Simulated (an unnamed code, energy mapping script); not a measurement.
# Spin model of EuGe3Ir from collinear orders, part 3 of 3

Aim: the exchange couplings of EuGe3Ir from the energies of a few collinear orders, and the ordering temperature that they give.

PBEsol with U = 6 eV on Eu f, ortho-atomic projectors; plane waves, U on orthogonalised atomic orbitals unless named otherwise, collinear spin, no spin–orbit coupling.

So far. Step 9 (Run 8 (uncompensated ++−; cell D, 15 atoms)): The run ends ferrimagnetic, 2.08 meV a magnetic atom below the parallel order of its cell (energies taken at zero occupation width, not the printed F). Step 10 (Order 9: parallel, cell E of 15 atoms): The run ends ferromagnetic. For each magnetic atom its energy differs from the parallel run of the first cell by -0.35 meV, an error that one common reference would have brought in.

**11. Order 10: uncompensated ++−, cell E of 15 atoms**

This order reverses 1.33 of the 4 neighbours at 4.47 Å, 5.33 of the 8 neighbours at 5.97 Å and 2.67 of the 4 neighbours at 6.33 Å, counted for an average magnetic atom.

input.yaml reads:

```yaml
crystal:
  lattice:
    - [0.0, -4.472308, 0.0]
    - [-6.708462, -2.236154, 5.067373]
    - [-6.708462, -2.236154, -5.067373]
  atoms:
    - { symbol: Eu, position: [0.333333333, 0.667017667, 0.666315667], spin: 7.0 }
    - { symbol: Eu, position: [0.666666667, 0.333684333, 0.332982333], spin: 7.0 }
    - { symbol: Eu, position: [0.0, 0.000351, 0.999649], spin: -7.0 }
    - { symbol: Ge, position: [0.5, 0.745076, 0.254924] }
    - { symbol: Ge, position: [0.833333333, 0.411742667, 0.921590667] }
    - { symbol: Ge, position: [0.166666667, 0.078409333, 0.588257333] }
    - { symbol: Ge, position: [0.833333333, 0.911742667, 0.421590667] }
    - { symbol: Ge, position: [0.166666667, 0.578409333, 0.088257333] }
    - { symbol: Ge, position: [0.5, 0.245076, 0.754924] }
    - { symbol: Ge, position: [0.333333333, 0.251047667, 0.082285667] }
    - { symbol: Ge, position: [0.666666667, 0.917714333, 0.748952333] }
    - { symbol: Ge, position: [0.0, 0.584381, 0.415619] }
    - { symbol: Ir, position: [0.333333333, 0.014382667, 0.318950667] }
    - { symbol: Ir, position: [0.666666667, 0.681049333, 0.985617333] }
    - { symbol: Ir, position: [0.0, 0.347716, 0.652284] }
magnetization:
  spin_polarized: true
kpoints:
  mp_grid: { grid: [10, 10, 10] }
hamiltonian:
  xc: pbesol
  hubbard:
    sites:
      - { species: Eu, l: f, u_eff: 6.0 }
      - { site: 0, l: f, u_eff: 6.0, starting_ns: [{ spin: up, occupation_matrix: eu1_major }, { spin: down, occupation_matrix: eu1_minor }] }
      - { site: 1, l: f, u_eff: 6.0, starting_ns: [{ spin: up, occupation_matrix: eu1_major }, { spin: down, occupation_matrix: eu1_minor }] }
      - { site: 2, l: f, u_eff: 6.0, starting_ns: [{ spin: up, occupation_matrix: eu1_minor }, { spin: down, occupation_matrix: eu1_major }] }
    projectors: ortho-atomic
    occupation_matrices:
      eu1_major:
        matrix:
          - [0.986, 0.0, 0.0, 0.0, 0.0, 0.0, 0.0]
          - [0.0, 0.992, 0.0, 0.0, 0.0, -0.003, 0.0]
          - [0.0, 0.0, 0.992, 0.0, 0.0, 0.0, 0.003]
          - [0.0, 0.0, 0.0, 0.992, 0.0, 0.0, 0.0]
          - [0.0, 0.0, 0.0, 0.0, 0.985, 0.0, 0.0]
          - [0.0, -0.003, 0.0, 0.0, 0.0, 0.991, 0.0]
          - [0.0, 0.0, 0.003, 0.0, 0.0, 0.0, 0.991]
      eu1_minor:
        matrix:
          - [0.002, 0.0, 0.0, 0.0, 0.0, 0.0, 0.0]
          - [0.0, 0.001, 0.0, 0.0, 0.0, 0.0, 0.0]
          - [0.0, 0.0, 0.001, 0.0, 0.0, 0.0, 0.0]
          - [0.0, 0.0, 0.0, 0.002, 0.0, 0.0, 0.0]
          - [0.0, 0.0, 0.0, 0.0, 0.002, 0.0, 0.0]
          - [0.0, 0.0, 0.0, 0.0, 0.0, 0.001, 0.0]
          - [0.0, 0.0, 0.0, 0.0, 0.0, 0.0, 0.001]
scf:
  occupations: { method: fermi_dirac, width: 0.1 }
output:
  eigenvalues: true
```

Started as:

```console
dft run input.yaml --threads 8 --pin off --max-ram 61440MiB --backend cuda --events-out ev --progress --plain --runs-dir out --max-vram 78GiB
```

Numbers of over 12 decimals in the logs are rounded to 6 here.

The program printed:

```text
[...]
Crystal: 15 atoms, lattice volume = 304.066 Å³
Basis set: ecut = 420 eV, 5969 PW (Γ)
Bands: 150, of which v1, the nominal top of the filled ones, is band 114 counted from 1 (113 counted from 0)
Symmetry: 4 space group operations
[...]
k-points: 171 of 1000 (time reversal used)
[...]
Starting moments: Σ|m| = 21 μB on 3 of 15 sites
[...]
SCF iter   7: F=—  HF=-99680.143473 eV  |F-HF|=—  |Δ(HF+E_count)|=    1.95e0  Δρ=1.75e-3 (↑1.75e-3 ↓1.48e-3)  dr2=3.09e-3  dr2_m=6.60e-3  M=6.974 μB ∫|m|=21.397 μB  β_m=0.81  ethr=5.83e-6  ⟨swp⟩=3.7  Hψ=107190  notcnv=0  defer=7226
[...]
SCF 1 converged in 15 iterations: F = -99680.146440 eV  dr2 = 1.78e-8
[...]
SCF converged after 15 iterations
[...]
Occupation matrices written to <dir>
```

It took 18 s on 1 × NVIDIA GB200 with 8 threads of Arm Neoverse V2, shared host; peak memory 4 GiB; 1.8 min of CPU time.

The run ends ferrimagnetic, 1.97 meV a magnetic atom below the parallel order of its cell (energies taken at zero occupation width, not the printed F).

**12. Mapping onto a Heisenberg model**

Each energy difference is a sum of couplings weighted by the pairs that the order reverses. A few near shells are fitted to the differences by least squares. Energies are those extrapolated to zero occupation width, not the free energies F.

The orders side by side; each is measured from the parallel order in the same cell and on the same mesh:

| order | atoms | energy (meV a magnetic atom) | moments (μB) | moments kept as typed | opposed neighbours at 4.47, 5.97, 6.33 Å |
| --- | --- | --- | --- | --- | --- |
| parallel in cell A | 10 | 0.00 | 6.90 | yes | 0, 0, 0 |
| compensated +− in cell A | 10 | -1.63 | 6.91 | yes | 4, 4, 0 |
| parallel in cell B | 10 | 0.00 | 6.90 | yes | 0, 0, 0 |
| compensated +− in cell B | 10 | -2.75 | 6.91 | yes | 0, 8, 0 |
| parallel in cell C | 10 | 0.00 | 6.90 | yes | 0, 0, 0 |
| compensated +− in cell C | 10 | -2.78 | 6.91 | yes | 2, 4, 4 |
| parallel in cell D | 15 | 0.00 | 6.90 | yes | 0, 0, 0 |
| uncompensated ++− in cell D | 15 | -2.08 | 6.91 | yes | 2.67, 2.67, 1.33 |
| parallel in cell E | 15 | 0.00 | 6.90 | yes | 0, 0, 0 |
| uncompensated ++− in cell E | 15 | -1.97 | 6.91 | yes | 1.33, 5.33, 2.67 |

Couplings from the energies, with E = −Σ J e·e over ordered pairs:

| pair | distance (Å) | neighbours | J (meV) |
| --- | --- | --- | --- |
| Eu–Eu | 4.47 | 4 | -0.0284 |
| Eu–Eu | 5.97 | 8 | -0.0443 |
| Eu–Eu | 6.33 | 4 | -0.154 |
| Eu–Eu | 8.70 | 16 | -0.0633 |

Adding the shell at 8.94 Å gives -0.032, -0.037, -0.16, -0.068 and 0.029 meV and a mean-field temperature of 6.14 K, an exact solve that tests nothing.

The script's first fit left out a shell that the energies need; these couplings, and the temperatures drawn from them, were computed anew from the same energies.

Limits of this fit: the parallel runs differ by 2 meV between cells, so mesh or basis is not converged.

In mean field these couplings order at 5.08 K, and give a Curie–Weiss temperature of -16.2 K.

**13. Finite temperature**

Mean field ignores fluctuations and overstates the ordering temperature, so the model is also sampled. The heat capacity peaks where order sets in.

Classical unit spins with these couplings on 10×8×4 copies of a cell that holds the lowest order (640 spins), heat-bath sweeps, cooled from random directions, 300 sweeps to settle and 900 measured at each temperature.

| T (K) | order along the lowest pattern | net moment | heat capacity (k_B a spin) |
| --- | --- | --- | --- |
| 0.61 | 0.04 | 0.01 | 1.03 |
| 1.13 | 0.05 | 0.01 | 0.94 |
| 1.66 | 0.06 | 0.01 | 1.11 |
| 2.18 | 0.07 | 0.01 | 1.36 |
| 2.71 | 0.10 | 0.01 | 2.23 |
| 3.23 | 0.09 | 0.01 | 1.01 |
| 3.49 | 0.08 | 0.01 | 0.91 |
| 4.02 | 0.07 | 0.02 | 0.56 |
| 4.54 | 0.07 | 0.02 | 0.53 |
| 5.06 | 0.06 | 0.02 | 0.37 |
| 5.59 | 0.06 | 0.02 | 0.31 |

The smoothed heat capacity peaks at 2.6 K. The order column follows one pattern alone; equivalent domains or another pattern share the rest.

**14. Results**

| Item | Value |
| --- | --- |
| lowest order tried | compensated +− in cell C |
| largest fitted value, Eu–Eu at 6.33 Å | -0.154 meV |
| ordering temperature, mean field | 5.08 K |
| heat-capacity peak, Monte Carlo | 2.6 K |

In words: Of the orders tried, EuGe3Ir prefers the order “compensated +− in cell C” under PBEsol+U (6 eV), with 2 of 4 neighbours at 4.47 Å, 4 of 8 neighbours at 5.97 Å and 4 of 4 neighbours at 6.33 Å opposed. The next opposed order lies only 0.03 meV higher, so the two are not resolved. The largest fitted coupling is the Eu–Eu pair at 6.33 Å, antiferromagnetic at -0.15 meV. It also takes up the part of reversed shells that are not fitted, so neither its size nor its rank as a single path is established. The orders also reverse pairs at 8.94 and 10.00 Å, which are not fitted, so the fitted values hold their part too. With 5 differences for 4 couplings the fit misses by 0.070 meV at most, a small part of the spread. In the fitted orders moments change by up to 0.12 % against the parallel run of the same cell, so their size stays put. Every order is gapless on its mesh at this level. In a metal exchange reaches farther, and a short model of fixed moments is less apt. One more shell, at 8.94 Å, moves the mean-field temperature from 5.08 to 6.14 K, so the temperatures, and any agreement with experiment, hang on where the fit is cut. The fit is in doubt: the parallel runs differ by 2 meV between cells, so mesh or basis is not converged. The couplings are then rough, the small ones most of all. Monte Carlo puts the peak at 0.51 of the mean-field temperature, since mean field leaves out fluctuations. In tests on simple cubic and body-centred models such peaks lay 5 to 6 % under the bulk value. On cooling, the order along the one computed pattern stays at or under 0.10: the model settles in an equivalent domain, a degenerate mixture or another order. The Curie–Weiss temperature is 6.2 times the peak temperature in size, a mark of frustration. The parallel order holds 7 μB a magnetic atom, spin 3.5; the common factor (S+1)/S would raise the classical 2.6 K to 3.34 K, a correction that often overshoots. The classical value and the one scaled by (S+1)/S differ by a factor of 1.3, so closeness of either to the measured temperature is partly a matter of convention.

Calculation against experiment:

| quantity | measured | PBEsol+U (6 eV), Monte Carlo | PBEsol+U (6 eV), Monte Carlo × (S+1)/S |
| --- | --- | --- | --- |
| ordering temperature (spin model) (K) | 12.4 | 2.6 (-79.0 %) | 3.3 (-73.0 %) |

Measured values from arxiv:1503.00936 (2015).

Verdict: The ordering temperature is off by -79.0 % at PBEsol+U (6 eV), Monte Carlo: a clear miss. No cell relaxation is part of this session. Limits of convergence are named above.

[Logs and program files are shortened in this print: banners, set-up blocks, solver, clock and traceback lines can be left out without a mark of their own.]

[Logs are printed without paths, hosts, clocks, repeated set-up lines and the standing remarks that a program may print on its own settings, such as how far it seeks lower states.]

[Hosts, paths, dates, database ids (printed as entryN), source tags and the programs' standing remarks are cut or masked in the printed files.]

[Where a cell is said to come from a database of computed structures, the database is the Materials Project.]
